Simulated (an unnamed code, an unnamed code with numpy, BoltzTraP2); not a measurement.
## AgCl: |S| of electrons against n = N_ionised, fitted and tested on a withheld row

System: AgCl, 2 Ag and 2 Cl in the cell, space group Cmcm. Cell as run: a = 5.621, b = 5.621, c = 3.767 Å, angles 90.0, 90.0, 142.0°, 4 atoms. From the study “AgCl: polar coupling, polarons and model mobilities”.

Method: DFT LDA, scalar-relativistic, plane waves, PAW (unnamed code). Settings shared by all rows: cutoff 420 eV. The relaxation-time mobilities include in-scattering, computed again from the inputs after a first pass without it. The continuum model cannot tell whether a carrier traps itself on a few atoms, as holes do in many halides and oxides. Two models stand side by side: the polaron model dresses the carrier and counts polar modes alone, while the relaxation-time model keeps the bare mass and adds acoustic and impurity scattering, so their mobilities need not agree. Hellwarth's formula also reads low where kT is well under the phonon energy, by about 3kT/2ħω. These are closed-form models on parabolic, isotropic bands, good for trends.

Parabolic valleys; elastic rates added, polar scattering with in-scattering (Rode's ladder).

The table, with one value held back:

| n = N_ionised (cm⁻³) | \|S\| of electrons (μV/K) |
| --- | --- |
| 1.000e15 | 907 |
| 1.000e16 | ? |
| 1.000e17 | 512 |
| 1.000e18 | 323 |
| 1.000e19 | 151 |
| 1.000e20 | 41 |

**Question.** Fit the rows given and predict the |S| of electrons at n = N_ionised = 1.000e16 cm⁻³.

**Law.** For a non-degenerate semiconductor the Seebeck coefficient moves by (k/e) ln 10 = 198 μV/K for each decade of carriers, a straight line in log10 n. Only rows with |S| over 200 μV/K (a picked bound, near the onset of degeneracy) and past any maximum of |S| are used. In symbols, S = c0 + c1 log10 n, with |S| of electrons in μV/K.

**Fit.** Least squares on 3 rows: the means are 16.6667 for log10 n and 580.667 for the value; the sums about the means are Sxx = 4.66667 and Sxy = -910.333. So c1 = Sxy/Sxx = -195.07 and c0 = 580.667 − c1 × 16.6667 = 3831.86.

```csv
n = N_ionised (cm⁻³),log10 n,computed,fit,computed − fit
1.000e15,15,907,905.8,1.2
1.000e17,17,512,515.7,-3.7
1.000e18,18,323,320.6,2.4
```

The slope is -195 μV/K a decade, 98 % of the non-degenerate 198.

**Prediction.** At n = N_ionised = 1.000e16 cm⁻³, log10 n = 16, so the law predicts 710.7 μV/K. The computed value is 709 μV/K, 1.7 below the prediction (0.2 % of it). The row lies between fitted rows, so this is an interpolation.

Wall times in the study that this comes from, which may hold more runs than are used here (LDA, AgCl, 4 atoms), all on 2 threads of Intel Xeon Platinum 8488C (Sapphire Rapids), shared host:

| program | run | k-mesh | cutoff | dense mesh | runs | wall time |
| --- | --- | --- | --- | --- | --- | --- |
| unnamed code | SCF | 6×6×6 | 420 eV | – | 1 | 3.4 s |
| unnamed code | cell relaxation | 10×10×10 | 420 eV | – | 3 | 21 to 64 s each |
| unnamed code | SCF, dense-mesh levels and bands, from a saved state | 10×10×10 | 420 eV | 14×14×12 | 1 | 20 s |
| unnamed code | SCF and states at listed k-points, from a saved state | 10×10×10 | 420 eV | – | 3 | 6.3 to 12 s each |
| BoltzTraP2 | BoltzTraP2 interpolation and integration | – | – | 14×14×12 | 1 | 7.2 s |
| unnamed code | relaxation of atoms and states at listed k-points | 8×8×8 | 420 eV | – | 8 | 12 to 19 s each |
| unnamed code | SCF | 8×8×8 | 420 eV | – | 2 | 4.6 to 9.5 s each |
| unnamed code | DFPT phonons | 10×10×10 | 420 eV | – | 1 | 10 min |

[Launcher and loader lines and one remark on files are left out of these logs.]

[Logs are printed without paths, hosts, clocks, repeated set-up lines and the standing remarks that a program may print on its own settings, such as how far it seeks lower states.]

[Hosts, paths, dates, database ids (printed as entryN), source tags and the programs' standing remarks are cut or masked in the printed files.]
